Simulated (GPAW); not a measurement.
# Optical response of BAs

Aim: the dielectric function of BAs, and the optical constants that follow from it.

Program: GPAW 26.7.0. Level of theory: DFT, LDA, plane-wave PAW (GPAW data sets), scalar-relativistic, RPA, optical limit. Results are calculated unless marked as measured.

## (1) Starting point

It takes space group F-43m (No. 216, cubic). The conventional cell has a = 4.777 Å, b = 4.777 Å, c = 4.777 Å, α = 90.00°, β = 90.00°, γ = 90.00°. As has 4 B at 2.07 Å nearest. B has 4 As at 2.07 Å nearest. Farther neighbours are not listed.

Coordinates:

```
As B
1.0
     0.00000    2.38850    2.38850
     2.38850    0.00000    2.38850
     2.38850    2.38850    0.00000
As B
1 1
Direct
  0.75000 0.75000 0.75000
  0.00000 0.00000 0.00000
```

## (2) Dielectric function, RPA

Transitions between filled and empty bands, summed over the zone, give the optical response, so mesh, band count and broadening shape it.

The induced potential is part of this response.

Contents of df.py:

```python
from gpaw.response.df import DielectricFunction

df = DielectricFunction('full.gpw', frequencies={'type': 'nonlinear', 'domega0': 0.03, 'omega2': 8},
                        ecut=50,
                        eta=0.15,
                        nbands=20,
                        txt='df.txt')
for direction in ['x', 'z']:
    df.get_dielectric_function(xc='RPA', direction=direction, filename=f'df_{direction}.csv')
```

The run is started by

```bash
$ OMP_NUM_THREADS=1 python df.py
```

Numbers of over 12 decimals in the logs are rounded to 6 here.

Output:

```text
Using integrator: PointIntegrator
NonLinearFrequencyDescriptor(from 0.000 to 51.418 eV, 469 points)
Nonperiodic BCs:  [False False False]
Using integrator: PointIntegrator
NonLinearFrequencyDescriptor(from 0.000 to 51.418 eV, 469 points)
Nonperiodic BCs:  [False False False]

Calculating chi0 body with:
    Ground state adapter containing:
    Number of spins: 1
    Number of kpoints: 1728
    Number of irreducible kpoints: 72
    Number of completely occupied states: 4
    Number of partially occupied states: 4

    Linear response parametrization:
    q_c: [0.0, 0.0, 0.0]
    Number of frequency points: 469
    Planewave cutoff: 50.0
    Number of bands: 20
    Number of planewaves: 15
    Broadening (eta): 0.15

Integrating chi0 body.

Symmetries of q_c:
    Direct symmetries (Uq -> q): 24
    Indirect symmetries (TUq -> q): 24
In total 48 allowed symmetries.

72 groups of equivalent kpoints. 95.833333% reduction.

Integral kind: spectral function

Calculating chi0 optical extensions with:
    Ground state adapter containing:
    Number of spins: 1
    Number of kpoints: 1728
    Number of irreducible kpoints: 72
    Number of completely occupied states: 4
    Number of partially occupied states: 4

    Linear response parametrization:
    Number of frequency points: 469
    Planewave cutoff: 50.0
    Number of bands: 20
    Number of planewaves: 15
    Broadening (eta): 0.15
Integrating chi0 head and wings.

Symmetries of q_c:
    Direct symmetries (Uq -> q): 24
    Indirect symmetries (TUq -> q): 24
In total 48 allowed symmetries.

72 groups of equivalent kpoints. 95.833333% reduction.

Integral kind: spectral function wings
```

Wall time 4.3 s (1 thread of Arm Neoverse V1, shared host); peak memory 0.2 GiB.

Numbers from this step:

```
electronic dielectric constant ε∞, mean over x, y and z (by symmetry where fewer were run) : 9.699
main peak of Im epsilon, first axis                                                        : 5.496 eV
```

Some rows of df_x.csv (energy; Re and Im without local fields; Re and Im with them):

```text
0.000000, 10.130835, 0.000000, 9.698708, 0.000000
0.429336, 10.189472, 0.041465, 9.754431, 0.039405
0.878195, 10.382575, 0.089357, 9.937950, 0.084928
1.347938, 10.753255, 0.151364, 10.290297, 0.143896
1.840057, 11.386324, 0.243596, 10.892243, 0.231669
2.356191, 12.468974, 0.410755, 11.922154, 0.390845
2.898142, 14.545472, 0.871854, 13.898391, 0.829297
3.467895, 18.391216, 3.994140, 17.588535, 3.805172
4.067647, 17.301207, 9.826164, 16.604968, 9.547325
4.699832, 17.204526, 15.296786, 16.038390, 14.398558
5.367152, 13.271695, 29.478412, 12.488528, 27.126403
6.072622, 0.323731, 14.673704, -0.263764, 13.314535
6.819608, -10.167004, 13.206379, -9.052364, 13.087193
7.611886, -7.580621, 6.451079, -7.028749, 6.348348
8.453705, -3.732191, 4.078792, -3.427111, 3.798542
9.349861, -4.271195, 3.291360, -3.919325, 3.297031
10.305790, -3.325232, 1.570624, -3.156444, 1.586397
11.327680, -1.994159, 1.938959, -1.749040, 1.865710
12.422601, -1.758737, 1.475569, -1.553958, 1.447627
13.598673, -1.258851, 1.082404, -1.116846, 1.051439
```

The Im ε, E ∥ x or z has structure finer than the step of the table below, so its rows give means over 0.5 eV, whole bins alone (the curve runs from 0 to 14.0 eV). Peaks (eV: height): 5.51: 31.9, 6.49: 20.7.

Values under the direct gap are tails of Lorentzian lines. Im ε, E ∥ x or z against photon energy; means over each step:

photon energy (eV), Im ε, E ∥ x or z and a bar:
```
      0.5        0.0 
      1.0        0.1 
      1.5        0.2 
      2.0        0.3 
      2.5        0.5 
      3.0        1.2 #
      3.5        4.4 #####
      4.0        9.2 ##########
      4.5       13.0 ###############
      5.0       17.8 ####################
      5.5       26.6 ##############################
      6.0       14.8 #################
      6.5       18.3 #####################
      7.0       10.7 ############
      7.5        7.1 ########
      8.0        4.9 #####
      8.5        4.0 #####
      9.0        4.7 #####
      9.5        3.2 ####
     10.0        2.3 ###
     10.5        1.5 ##
     11.0        1.6 ##
     11.5        1.8 ##
     12.0        1.5 ##
     12.5        1.3 #
     13.0        1.0 #
     13.5        1.1 #
```

The Re ε, E ∥ x or z by photon energy:

photon energy (eV), Re ε, E ∥ x or z and a bar from the least value:
```
      0.0        9.7 #####################
      0.5        9.8 #####################
      1.0       10.0 #####################
      1.5       10.4 ######################
      2.0       11.2 #######################
      2.5       12.3 ########################
      3.0       14.5 ##########################
      3.5       17.7 ##############################
      4.0       16.7 #############################
      4.5       15.5 ###########################
      5.0       14.9 ###########################
      5.5        3.3 ##############
      6.0       -1.7 ########
      6.5       -3.2 ######
      7.0       -8.8 
      7.5       -7.1 ##
      8.0       -5.4 ####
      8.5       -3.2 ######
      9.0       -4.2 #####
      9.5       -3.8 ######
     10.0       -3.6 ######
     10.5       -2.7 #######
     11.0       -1.7 ########
     11.5       -1.8 ########
     12.0       -1.8 ########
     12.5       -1.6 ########
     13.0       -1.2 #########
     13.5       -1.1 #########
```

The Im ε, E ∥ x or z has structure finer than the step of the table below, so its rows give means over 0.5 eV, whole bins alone (the curve runs from 0 to 14.0 eV). Peaks (eV: height): without local fields 5.47: 34.1, 6.49: 22.9; with local fields 5.51: 31.9, 6.49: 20.7.

Values under the direct gap are tails of Lorentzian lines. Im ε, E ∥ x or z against photon energy; means over each step:

| photon energy (eV) | without local fields | with local fields |
| --- | --- | --- |
| 0.5 | 0.0488 | 0.0464 |
| 1.0 | 0.105 | 0.0994 |
| 1.5 | 0.177 | 0.169 |
| 2.0 | 0.288 | 0.274 |
| 2.5 | 0.497 | 0.473 |
| 3.0 | 1.22 | 1.16 |
| 3.5 | 4.63 | 4.41 |
| 4.0 | 9.55 | 9.24 |
| 4.5 | 13.5 | 13.0 |
| 5.0 | 18.9 | 17.8 |
| 5.5 | 28.3 | 26.6 |
| 6.0 | 16.1 | 14.8 |
| 6.5 | 19.9 | 18.3 |
| 7.0 | 10.8 | 10.7 |
| 7.5 | 7.33 | 7.08 |
| 8.0 | 5.09 | 4.90 |
| 8.5 | 4.33 | 4.04 |
| 9.0 | 4.79 | 4.68 |
| 9.5 | 3.22 | 3.24 |
| 10.0 | 2.28 | 2.32 |
| 10.5 | 1.50 | 1.48 |
| 11.0 | 1.70 | 1.60 |
| 11.5 | 1.83 | 1.79 |
| 12.0 | 1.51 | 1.50 |
| 12.5 | 1.34 | 1.33 |
| 13.0 | 1.07 | 1.04 |
| 13.5 | 1.11 | 1.09 |

The reflectivity at normal incidence, E ∥ x or z has structure finer than the step of the table below, so its rows give means over 0.5 eV, whole bins alone (the curve runs from 0 to 14.0 eV). Peaks (eV: height): 5.61: 62.2, 7.67: 65.4, 10.24: 67.9, 12.75: 56.4.

Table of reflectivity at normal incidence, E ∥ x or z by photon energy; means over each step:

| photon energy (eV) | reflectivity at normal incidence, E ∥ x or z (%) |
| --- | --- |
| 0.5 | 26.6 |
| 1.0 | 27.0 |
| 1.5 | 27.8 |
| 2.0 | 29.1 |
| 2.5 | 31.0 |
| 3.0 | 34.2 |
| 3.5 | 38.7 |
| 4.0 | 40.9 |
| 4.5 | 43.3 |
| 5.0 | 47.0 |
| 5.5 | 57.9 |
| 6.0 | 51.3 |
| 6.5 | 57.1 |
| 7.0 | 64.3 |
| 7.5 | 63.5 |
| 8.0 | 62.2 |
| 8.5 | 53.4 |
| 9.0 | 55.1 |
| 9.5 | 59.8 |
| 10.0 | 64.1 |
| 10.5 | 64.5 |
| 11.0 | 51.6 |
| 11.5 | 48.9 |
| 12.0 | 51.7 |
| 12.5 | 51.7 |
| 13.0 | 50.9 |
| 13.5 | 46.4 |

Values under the direct gap are tails of Lorentzian lines. Table of loss function −Im 1/ε at q → 0, E ∥ x or z by energy loss; read off at these points:

| energy loss (eV) | loss function −Im 1/ε at q → 0, E ∥ x or z |
| --- | --- |
| 0.000 | 0 |
| 0.250 | 2.4e-4 |
| 0.500 | 4.8e-4 |
| 0.750 | 7.3e-4 |
| 1.000 | 9.9e-4 |
| 1.250 | 0.00125 |
| 1.500 | 0.00153 |
| 1.750 | 0.00184 |
| 2.000 | 0.00217 |
| 2.250 | 0.00256 |
| 2.500 | 0.00304 |
| 2.750 | 0.00369 |
| 3.000 | 0.00489 |
| 3.250 | 0.00814 |
| 3.500 | 0.0126 |
| 3.750 | 0.0201 |
| 4.000 | 0.0254 |
| 4.250 | 0.0275 |
| 4.500 | 0.0319 |
| 4.750 | 0.0315 |
| 5.000 | 0.0334 |
| 5.250 | 0.0315 |
| 5.500 | 0.0309 |
| 5.750 | 0.0492 |
| 6.000 | 0.0727 |
| 6.250 | 0.0613 |
| 6.500 | 0.0471 |
| 6.750 | 0.0490 |
| 7.000 | 0.0559 |
| 7.250 | 0.0698 |
| 7.500 | 0.0705 |
| 7.750 | 0.0808 |
| 8.000 | 0.0933 |
| 8.250 | 0.101 |
| 8.500 | 0.151 |
| 8.578 | 0.159 |
| 8.750 | 0.148 |
| 9.000 | 0.118 |
| 9.250 | 0.113 |
| 9.500 | 0.132 |
| 9.750 | 0.122 |
| 10.000 | 0.130 |
| 10.250 | 0.122 |
| 10.500 | 0.159 |
| 10.750 | 0.206 |
| 11.000 | 0.293 |
| 11.250 | 0.292 |
| 11.500 | 0.278 |
| 11.750 | 0.272 |
| 12.000 | 0.274 |
| 12.250 | 0.313 |
| 12.342 | 0.330 |
| 12.500 | 0.306 |
| 12.750 | 0.291 |
| 13.000 | 0.404 |
| 13.250 | 0.446 |
| 13.500 | 0.435 |
| 13.750 | 0.482 |
| 13.862 | 0.491 |

At chosen wavelengths:

| wavelength (nm) | n | k | R (%) | 1/α |
| --- | --- | --- | --- | --- |
| 1064 | 3.18 | 0.019 | 27.2 | 4.5 µm |
| 800 | 3.24 | 0.027 | 27.9 | 2.4 µm |
| 633 | 3.33 | 0.039 | 29.0 | 1.3 µm |
| 450 | 3.64 | 0.090 | 32.4 | 400 nm |
| 405 | 3.86 | 0.156 | 34.7 | 207 nm |
| 365 | 4.15 | 0.369 | 37.7 | 79 nm |
| 308 | 4.23 | 1.112 | 40.8 | 22 nm |

Below the direct gap, k and the depth come from the tails of the Lorentzian lines, not from transitions.

Rows near the edge hang on the gap, which this functional as a rule makes too small, and phonon-assisted absorption is left out.

## (3) Summary of results

```
electronic dielectric constant ε∞, mean over x, y and z (by symmetry where fewer were run) (RPA) : 9.70
main peak of Im epsilon, first axis                                                              : 5.50 eV
```

In words: At this level (LDA, RPA) BAs has ε∞ = 9.70 and n = 3.15 at 1550 nm, and Im ε peaks at 5.5 eV. Local fields change the static value along x from 10.13 to 9.70 (-4 %). Distinct maxima of Im ε, read by a parabola through the highest points, lie at 5.50 eV (32), 6.51 eV (21) and 8.95 eV (5.3). Excitons and phonon-assisted transitions are missing; LDA gaps are as a rule too small, which pulls the onset down and ε∞ up. The sum runs over mesh points, so small or evenly spaced maxima can still be ripples of the mesh.

[Machine, clock and banner lines and Python warnings are left out of the logs.]

[Logs are printed without paths, hosts, clocks, repeated set-up lines and the standing remarks that a program may print on its own settings, such as how far it seeks lower states.]

[Hosts, paths, dates, database ids (printed as entryN), source tags and the programs' standing remarks are cut or masked in the printed files.]
